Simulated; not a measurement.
# Cost against accuracy in the optics of ZrSeS (model structure), part 2 of 2

Settings are changed, step by step, from a base run on ZrSeS (model structure). The structure is a model built here, which may or may not match a known phase.

DFT, PBE, plane-wave PAW, default files, scalar-relativistic, independent-particle optical response without local fields.

So far. Step 4 (Functional LDA): The static polarisability goes from 6.47 to 7.03 Å, the least direct gap goes from 1.26 to 1.17 eV, the onset goes from 1.26 to 1.17 eV and the strongest peak goes from 1.94 to 1.86 eV, at about the same cost. Step 5 (Sum at the mesh points, 14×14×1): The static polarisability goes from 6.47 to 6.54 Å and the least direct gap stays at 1.26 eV, in 51 % of the base run's time.

## 6. A changed input

In this try the input is made faulty on purpose, to show what that does.

Input file input.yaml:

```yaml
crystal:
  lattice:
    - [3.7414533623, 3.0e-09, 0.0]
    - [-1.8707266837, 3.2401936573, 0.0]
    - [0.0, 0.0, 29.8454194373]
  atoms:
    - { symbol: Zr, position: [0.0, 0.0, 0.3126602283] }
    - { symbol: Se, position: [0.6666666667, 0.3333333333, 0.367571236] }
    - { symbol: S, position: [0.3333333333, 0.6666666667, 0.2661739287] }
  periodic: [true, true, false]
kpoints:
  mp_grid: { grid: [8, 8, 1] }
scf:
  occupations: { method: fixed }
  max_iter: 50
hamiltonian:
  xc: pbe
  pseudopotentials: { kind: paw }
output:
  optics:
    e_range: [0, 15]
    de: 0.05
    sigma: 0.1
    nscf_kmesh: { grid: [15, 15, 1] }
    bands: { spectra_wanted_up_to: 15 }
total_charge: 10
```

Run with:

```
> dft run input.yaml --threads 4 --pin off --max-ram 8192MiB --backend cpu --events-out ev --progress --plain --runs-dir out
```

Numbers of over 12 decimals in the logs are rounded to 6 here.

What it wrote:

```text
Engine: dft, x86_64-unknown-linux-gnu
Pseudopotentials: kind: paw
Pseudopotential: Zr, paw, valence charge 12, recommended cutoff 420 eV (normal), Zr.paw
Pseudopotential: Se, paw, valence charge 16, recommended cutoff 420 eV (normal), Se.paw
Pseudopotential: S, paw, valence charge 6, recommended cutoff 420 eV (normal), S.paw
Functional definition: PBE
  parameter kappa = 0.804
  parameter beta = 0.066725
  exchange = pbe_x(kappa = kappa, mu = beta*pi^2/3)
  correlation = pbe_c(beta = beta)
Crystal: 3 atoms, lattice volume = 361.817 Å³
Basis set: ecut = 420 eV, 7131 PW (Γ)
Bands: 16, of which v1, the nominal top of the filled ones, is band 12 counted from 1 (11 counted from 0)
Symmetry: 6 space group operations
Space group: P3m1 (ITA 156), of the structure as read, at distance tolerance 7.1e-5 Å
k-points: 10 of 64 (time reversal used)
Non-local potential: Zr, projectors of the file, l = 0: 3, l = 1: 2, l = 2: 2, l = 3: 2
Non-local potential: Se, projectors of the file, l = 0: 2, l = 1: 2, l = 2: 3, l = 3: 1
Non-local potential: S, projectors of the file, l = 0: 2, l = 1: 2, l = 2: 2
PAW form: soft (Blöchl's): semilocal exchange-correlation on the pseudo side does not see the compensation charge
PAW one-centre angular grid: Zr, 590 points (default); XC on 64 Gauss nodes
PAW one-centre angular grid: Se, 590 points (default); XC on 64 Gauss nodes
PAW one-centre angular grid: S, 110 points (default); XC on 64 Gauss nodes
Initial density: superposition of atomic densities (neutral atoms scaled as one to the charged cell's electrons: chi_scale 0, normalization atom), corrected by the library's trained network
Initial wavefunctions: pseudopotential atomic-orbital guess
Functional: x = pbe(κ = 0.804, μ = 0.219515), c = pbe(β = 0.066725)
SCF iter   1: F=—  HF=-11469.389366 eV  |F-HF|=—  |Δ(HF+E_count)|=         —  Δρ=3.19e-1  dr2=6.01e2  ethr=1.77e-3  ⟨swp⟩=22.1  Hψ=2714  notcnv=0  defer=40
preconditioner: auto → none  [insulator: Δε(μ)=6.198 eV  Ē_g=7.931 eV  n_scr=16 (ndim 8)  ℏωp=3.9 eV  f_vac=0.774  ε∞_Penn≈1.2]
SCF iter   2: F=—  HF=-11280.065984 eV  |F-HF|=—  |Δ(HF+E_count)|=    1.89e2  Δρ=1.60e-1  dr2=1.80e2  ethr=1.77e-3  ⟨swp⟩=28.5  Hψ=3264  notcnv=1  defer=40
SCF iter   3: F=—  HF=-11215.853290 eV  |F-HF|=—  |Δ(HF+E_count)|=    6.42e1  Δρ=6.69e-2  dr2=1.89e1  ethr=1.77e-3  ⟨swp⟩=18.4  Hψ=1855  notcnv=0  defer=40
SCF iter   4: F=—  HF=-11210.483133 eV  |F-HF|=—  |Δ(HF+E_count)|=    5.37e0  Δρ=3.51e-2  dr2=7.97e0  ethr=1.77e-3  ⟨swp⟩=18.2  Hψ=1598  notcnv=0  defer=40
SCF iter   5: F=—  HF=-11208.249935 eV  |F-HF|=—  |Δ(HF+E_count)|=    2.23e0  Δρ=1.19e-2  dr2=8.15e-1  ethr=1.77e-3  ⟨swp⟩=10.9  Hψ=943  notcnv=0  defer=40
[...]
SCF 1 converged in 21 iterations: F = -11208.148198 eV  dr2 = 9.42e-12
[...]
NSCF: frozen V_eff on 27 k-points
WARN: output.optics: the band pass at 28 bands failed: optics analysis refused: output.optics: at fractional k = (0.000000, 0.000000, 0.000000) (k-point 0, solve channel 0) the direct gap between bands 11 and 12 (all counted from 0) is 2.416e-13 eV. It must reach both output.optics.direct_gap_floor, 1.000e-3 eV, and the eigensolver's uncertainty on these two levels, 1.376e-6 eV. The gap is under the eigensolver's unc [...]
NSCF: frozen V_eff on 27 k-points
WARN: eigensolver did not converge in 3 slots of this pass, the one above among them; of largest residual over every band (k=6): 1 band(s) unlocked (lowest unlocked band 15, counted from 0; max residual 1.03e-4 eV among the unlocked bands, 1.03e-4 eV over every band); of lowest unlocked band (k=6): band 15
WARN: output.optics: not made: optics analysis refused: output.optics: at fractional k = (0.000000, 0.000000, 0.000000) (k-point 0, solve channel 0) the direct gap between bands 11 and 12 (all counted from 0) is 1.847e-13 eV. It must reach both output.optics.direct_gap_floor, 1.000e-3 eV, and the eigensolver's uncertainty on these two levels, 3.522e-6 eV. The gap is under the eigensolver's uncertainty, and their sum  [...]
SCF converged after 21 iterations
Free energy (F): -11208.148198 eV
Harris-Foulkes:  -11208.148198 eV  (|F-HF|=2.73e-11)
Internal energy: -11208.148198 eV  (E = F + TS)
E sigma→0 (E₀):  -11208.148198 eV
Fermi energy:    121.444486 eV
--- Per-component energies (eV) ---
  E_band       = 2164.972814
  E_kinetic    = 395.285917
  E_local      = -40739.484601  (includes V_loc(G=0)·N_el, less the net charge's constant)
  E_nonlocal   = -478.508148
  E_hartree    = 14885.580403
  E_xc         = -250.444775
  E_vxc        = -232.918463  (∫ρ·V_xc dr)
  E_paw        = -5488.313363  (= ΣΔE_a)
  E_vpaw       = 85.042802  (= ΣTr[D̂ρ^β])
  E_aug_tail   = -0.000597  (compensation charges beyond the density's cutoff)
  E_net_charge = -2784.248947  (net-charge term, which sets the zero of the potential)
  E_vnet       = 13364.394946  (what that term's constant and any electrons beyond the count give E_band)
  E_ewald      = 23251.985913
  E_smearing   = -0.000000  (= −TS)
  E_closure    = -0.000000  (closes the sum)
  Σ components = -11208.148198   (vs F -11208.148198, Δ=0.00e0)
--- Band table (eV; the first three rows and the last of 10) ---
  k-point 0: bands = [... 8 lower, 94.1141, 110.7268, 113.3287, 119.6302, 119.6302, 123.5207, 123.9813, 123.9813]
  k-point 1: bands = [... 8 lower, 94.1190, 110.8739, 113.1647, 119.8488, 119.9726, 123.2998, 123.7897, 123.9304]
  k-point 2: bands = [... 8 lower, 94.1310, 111.1995, 112.8852, 120.4432, 120.6776, 122.5750, 123.4832, 124.3897]
  k-point 9: bands = [... 8 lower, 94.1516, 111.5314, 112.8575, 121.3366, 121.8801, 122.3475, 123.1261, 123.7574]
Error: optics analysis refused: output.optics: at fractional k = (0.000000, 0.000000, 0.000000) (k-point 0, solve channel 0) the direct gap between bands 11 and 12 (all counted from 0) is 1.847e-13 eV. It must reach both output.optics.direct_gap_floor, 1.000e-3 eV, and the eigensolver's uncertainty on these two levels, 3.522e-6 eV. The gap is under the eigensolver's uncertainty, and their sum is under the floor. If t [...]
```

Run time: 35 s. Hardware: 4 threads of Intel Xeon Platinum 8259CL at 2.50GHz (Skylake/Cascade Lake), shared host; peak memory 0.7 GiB.

The column dr2 measures how far the density is from self-consistency, as an energy; F and HF (Harris–Foulkes) agree once it is small.

The run stopped after its SCF cycle had converged; no result of it is taken.

The program's message: “Error: optics analysis refused: output.optics: at fractional k = (0.000000, 0.000000, 0.000000) (k-point 0, solve channel 0) the direct gap between bands 11 and 12 (all counted from 0) is 1.847e-13 eV …”

The fault put into the input: a charge that the system can't hold (total_charge = 10).

The base run's input doesn't have this fault.

## 7. Spin-orbit coupling

Spin-orbit coupling splits p, d and f bands, most on heavy atoms, and doubles the states to solve for.

This step: DFT, PBE, plane-wave PAW, default files, with spin-orbit coupling, independent-particle optical response without local fields.

Edit input.yaml of step 6 so:

```diff
@@ -14,6 +14,8 @@
   occupations: { method: fixed }
-  max_iter: 50
 hamiltonian:
   xc: pbe
-  pseudopotentials: { kind: paw }
+  pseudopotentials: { kind: paw_fr }
+magnetization:
+  noncollinear: true
+  spin_orbit: true
 output:
@@ -25,2 +27 @@
     bands: { spectra_wanted_up_to: 15 }
-total_charge: 10
```

What it wrote:

```text
[...]
Crystal: 3 atoms, lattice volume = 361.817 Å³
Basis set: ecut = 420 eV, 7131 PW (Γ)
Bands: 42, of which v1, the nominal top of the filled ones, is band 34 counted from 1 (33 counted from 0)
[...]
k-points: 10 of 64 (time reversal used)
[...]
SCF 1 converged in 15 iterations: F = -10560.383797 eV  dr2 = 3.96e-12
[...]
SCF converged after 15 iterations
Magnetization: |M| = 0.0000 μB,  M = (+0.0000, +0.0000, +0.0000) μB
[...]
Free energy (F): -10560.383797 eV
[...]
Fermi energy:    -5.751418 eV
[...]
(head of the table of spectra)
# eps_inf(xx yy zz) = 3.741213 3.741213 2.297904
# eps_inf_bands = all
# eps_inf_summed_bands(xx yy zz) = 3.734655 3.734655 2.291495
# eps_inf_completed(xx yy zz) = 3.741213 3.741213 2.297904
# k_sum = mesh_cells
# eps2_relative_error = 0.0004
# eps_inf_relative_error = 0.0040
# f_sum_n_eff(xx yy zz) = 20.924691 20.924691 20.946012 of n_electrons = 34.000000
# f_sum_n_eff_momentum_only(xx yy zz) = 21.745661 21.745661 21.788112
# n_bands = 156
# n_bands_set_by = photon_energy
# valid_up_to_ev = 21.115960
# evaluated_top_ev = 72.800000
# all_electron_strengths = true
# band_completion = completed
# lanczos_steps = 5
# wanted_up_to_ev = 15.000000
# change_inside_cells = 0.0001 (estimated)
```

Wall time 4.8 min (4 threads); peak memory 3.2 GiB.

This step gave:

* static polarisability along x: 6.510 Å
* onset (0.5 % absorbance, or the direct gap if higher): 1.144 eV
* strongest absorbance peak: 5.427 eV
* peak absorbance: 17.89 %
* least direct gap on the mesh: 1.144 eV
* bands summed: 156
* spectra valid up to: 21.12 eV
* program's estimate of the k-sum error in Im epsilon: 0.04 %
* electrons in the f-sum: 20.92

The absorbance of the free sheet has structure finer than the step of the table below, so its rows give means over 0.25 eV, whole bins alone (the curve runs from 0 to 15 eV). Peaks (eV: height): base run 1.950: 18.8, 4.000: 8.95, 5.400: 17.8, 7.300: 9.12, 8.650: 12.6, 12.250: 10.9; spin-orbit coupling 1.850: 16.4, 4.000: 8.54, 5.450: 17.8, 7.300: 9.02, 8.650: 12.7, 12.250: 10.5.

The runs together. The absorbance of the free sheet by photon energy; means over each step:

| photon energy (eV) | base run (%) | spin-orbit coupling (%) |
| --- | --- | --- |
| 0.75 | 0 | 2.2e-5 |
| 1.00 | 0.0167 | 0.144 |
| 1.25 | 1.65 | 1.76 |
| 1.50 | 4.06 | 4.08 |
| 1.75 | 10.7 | 12.2 |
| 2.00 | 16.4 | 14.2 |
| 2.25 | 8.90 | 9.40 |
| 2.50 | 5.19 | 5.48 |
| 2.75 | 3.52 | 3.62 |
| 3.00 | 2.69 | 2.77 |
| 3.25 | 2.83 | 2.89 |
| 3.50 | 4.11 | 4.18 |
| 3.75 | 6.65 | 6.74 |
| 4.00 | 8.69 | 8.38 |
| 4.25 | 7.00 | 7.32 |
| 4.50 | 9.93 | 10.8 |
| 4.75 | 14.9 | 13.7 |
| 5.00 | 14.2 | 14.7 |
| 5.25 | 16.7 | 15.9 |
| 5.50 | 16.5 | 16.7 |
| 5.75 | 14.6 | 15.0 |
| 6.00 | 14.2 | 13.5 |
| 6.25 | 10.9 | 11.1 |
| 6.50 | 7.84 | 8.10 |
| 6.75 | 6.56 | 6.65 |
| 7.00 | 6.18 | 6.29 |
| 7.25 | 8.39 | 8.39 |
| 7.50 | 8.08 | 8.20 |
| 7.75 | 7.39 | 7.29 |
| 8.00 | 7.85 | 7.81 |
| 8.25 | 6.22 | 6.31 |
| 8.50 | 9.31 | 9.30 |
| 8.75 | 11.3 | 11.3 |
| 9.00 | 9.21 | 9.25 |
| 9.25 | 8.33 | 8.35 |
| 9.50 | 8.39 | 8.40 |
| 9.75 | 9.81 | 9.73 |
| 10.00 | 8.78 | 8.84 |
| 10.25 | 8.21 | 8.22 |
| 10.50 | 7.58 | 7.63 |
| 10.75 | 7.02 | 7.01 |
| 11.00 | 7.43 | 7.44 |
| 11.25 | 8.04 | 8.09 |
| 11.50 | 8.48 | 8.34 |
| 11.75 | 8.59 | 8.47 |
| 12.00 | 7.61 | 7.81 |
| 12.25 | 10.0 | 9.76 |
| 12.50 | 8.28 | 8.45 |
| 12.75 | 8.29 | 8.26 |
| 13.00 | 8.48 | 8.40 |
| 13.25 | 6.77 | 6.88 |
| 13.50 | 5.61 | 5.60 |
| 13.75 | 5.33 | 5.27 |
| 14.00 | 4.93 | 4.98 |
| 14.25 | 5.51 | 5.54 |
| 14.50 | 5.74 | 5.69 |
| 14.75 | 5.18 | 5.23 |

The static polarisability goes from 6.47 to 6.51 Å, the least direct gap goes from 1.26 to 1.14 eV, the onset goes from 1.26 to 1.14 eV and the strongest peak, at 1.94 eV before, now lies at 5.43 eV (another peak of like height takes the lead), at 5.9 times the base run's time.

## 8. Scissors of 1.5 eV

The gap is opened by hand; the transitions move up and the static response falls.

This step: DFT, PBE, plane-wave PAW, default files, scalar-relativistic, independent-particle optical response without local fields.

Edit input.yaml of step 7 so:

```diff
@@ -16,6 +16,3 @@
   xc: pbe
-  pseudopotentials: { kind: paw_fr }
-magnetization:
-  noncollinear: true
-  spin_orbit: true
+  pseudopotentials: { kind: paw }
 output:
@@ -25,2 +22,3 @@
     sigma: 0.1
+    scissors: 1.5
     nscf_kmesh: { grid: [15, 15, 1] }
```

What it wrote:

```text
[...]
Crystal: 3 atoms, lattice volume = 361.817 Å³
Basis set: ecut = 420 eV, 7131 PW (Γ)
Bands: 21, of which v1, the nominal top of the filled ones, is band 17 counted from 1 (16 counted from 0)
[...]
k-points: 10 of 64 (time reversal used)
[...]
SCF 1 converged in 13 iterations: F = -10559.357337 eV  dr2 = 4.01e-13
[...]
SCF converged after 13 iterations
Free energy (F): -10559.357337 eV
[...]
Fermi energy:    -5.866448 eV
[...]
(head of the table of spectra)
# eps_inf(xx yy zz) = 2.778210 2.778210 1.995856
# eps_inf_bands = all
# eps_inf_summed_bands(xx yy zz) = 2.770634 2.770634 1.988425
# eps_inf_completed(xx yy zz) = 2.778210 2.778210 1.995856
# k_sum = mesh_cells
# eps2_relative_error = 0.0006
# eps_inf_relative_error = 0.0040
# f_sum_n_eff(xx yy zz) = 20.645387 20.645387 20.658513 of n_electrons = 34.000000
# f_sum_n_eff_momentum_only(xx yy zz) = 21.473925 21.473925 21.519860
# n_bands = 68
# n_bands_set_by = photon_energy
# valid_up_to_ev = 21.053889
# evaluated_top_ev = 72.400000
# all_electron_strengths = true
# band_completion = completed
# lanczos_steps = 6
# wanted_up_to_ev = 15.000000
# change_inside_cells = 0.0001 (estimated)
```

Elapsed: 42 s, on 4 threads; peak memory 1.6 GiB; 2.6 min of CPU time.

This step gave:

| Property | Result |
| --- | --- |
| static polarisability along x | 4.223 Å |
| onset (0.5 % absorbance, or the direct gap if higher) | 2.759 eV |
| strongest absorbance peak | 3.437 eV |
| peak absorbance | 28.58 % |
| least direct gap on the mesh | 2.759 eV |
| bands summed | 68 |
| spectra valid up to | 21.05 eV |
| program's estimate of the k-sum error in Im epsilon | 0.06 % |
| electrons in the f-sum | 20.65 |

The absorbance of the free sheet has structure finer than the step of the table below, so its rows give means over 0.5 eV, whole bins alone (the curve runs from 0 to 15 eV). Peaks (eV: height): base run 1.95: 18.8, 4.00: 8.95, 5.40: 17.8, 7.30: 9.12, 8.65: 12.6, 12.25: 10.9; scissors of 1.5 eV 3.45: 28.5, 5.50: 11.9, 6.85: 21.6, 8.80: 10.8, 10.15: 14.4, 13.75: 12.0.

The runs together. Table of absorbance of the free sheet by photon energy; means over each step:

| photon energy (eV) | base run (%) | scissors of 1.5 eV (%) |
| --- | --- | --- |
| 0.5 | 0 | 0 |
| 1.0 | 0.169 | 0 |
| 1.5 | 4.49 | 0 |
| 2.0 | 14.4 | 0 |
| 2.5 | 5.42 | 0.372 |
| 3.0 | 2.81 | 8.36 |
| 3.5 | 4.23 | 22.3 |
| 4.0 | 8.20 | 8.41 |
| 4.5 | 10.2 | 4.17 |
| 5.0 | 14.8 | 5.91 |
| 5.5 | 16.2 | 10.9 |
| 6.0 | 13.7 | 13.0 |
| 6.5 | 8.18 | 18.3 |
| 7.0 | 6.65 | 19.6 |
| 7.5 | 8.13 | 16.5 |
| 8.0 | 7.39 | 9.86 |
| 8.5 | 9.17 | 7.95 |
| 9.0 | 9.38 | 9.59 |
| 9.5 | 8.61 | 8.65 |
| 10.0 | 9.01 | 10.6 |
| 10.5 | 7.61 | 10.8 |
| 11.0 | 7.43 | 9.83 |
| 11.5 | 8.48 | 10.2 |
| 12.0 | 8.34 | 8.59 |
| 12.5 | 8.70 | 8.36 |
| 13.0 | 8.22 | 9.47 |
| 13.5 | 5.72 | 9.27 |
| 14.0 | 5.09 | 9.64 |
| 14.5 | 5.74 | 9.07 |

The static polarisability goes from 6.47 to 4.22 Å, the least direct gap goes from 1.26 to 2.76 eV, the onset goes from 1.26 to 2.76 eV and the strongest peak goes from 1.94 to 3.44 eV, at about the same cost.

## 9. Cost and result

Missteps, static runs and runs along another axis are left out of this table.

Times are for 4 threads of Intel Xeon Platinum 8259CL at 2.50GHz (Skylake/Cascade Lake), shared host. The series side by side:

| no. | run | static polarisability along x (Å) | least direct gap on the mesh (eV) | time | memory (GiB) |
| --- | --- | --- | --- | --- | --- |
| 1 | spectrum | 6.470 | 1.259 | 49 s | 1.6 |
| 2 | functional LDA | 7.027 | 1.169 | 46 s | 1.6 |
| 3 | sum at the mesh points, 14×14×1 (k not converged) | 6.541 | 1.259 | 25 s | 1.1 |
| 4 | spin-orbit coupling | 6.510 | 1.144 | 4.8 min | 3.2 |
| 5 | scissors of 1.5 eV | 4.223 | 2.759 | 42 s | 1.6 |

## 10. What came out

* static polarisability along x: 6.47 Å
* onset (0.5 % absorbance, or the direct gap if higher): 1.26 eV
* strongest absorbance peak: 1.94 eV
* peak absorbance: 18.9 %

**Reading.** The static polarisability, missteps apart, moves most in “scissors of 1.5 eV” (-35 %), “functional LDA” (+9 %) and “sum at the mesh points, 14×14×1” (+1 %). It changes by under 1 % in “spin-orbit coupling”. Lines 0.1 eV wide carry a tail of absorption under the direct gap, past the threshold already at 1.18 eV. Across the runs of step 9 the static polarisability along x runs from 4.22 Å (scissors of 1.5 eV) to 7.03 Å (functional LDA), while the wall time spans a factor of 11. Excitons and phonon-assisted transitions are missing, and so are local fields; PBE gaps are as a rule too small, which pulls the onset down and the polarisability up. In the base run ε includes the program's bounded estimate of what the bands above those summed add. In the base run the cell is 29.8 Å high, and the in-plane polarisability is (ε − 1) times that height over 4π; a run in another cell uses its own height.

[Logs are printed without paths, hosts, clocks, repeated set-up lines and the standing remarks that a program may print on its own settings, such as how far it seeks lower states.]

[Hosts, paths, dates, database ids (printed as entryN), source tags and the programs' standing remarks are cut or masked in the printed files.]
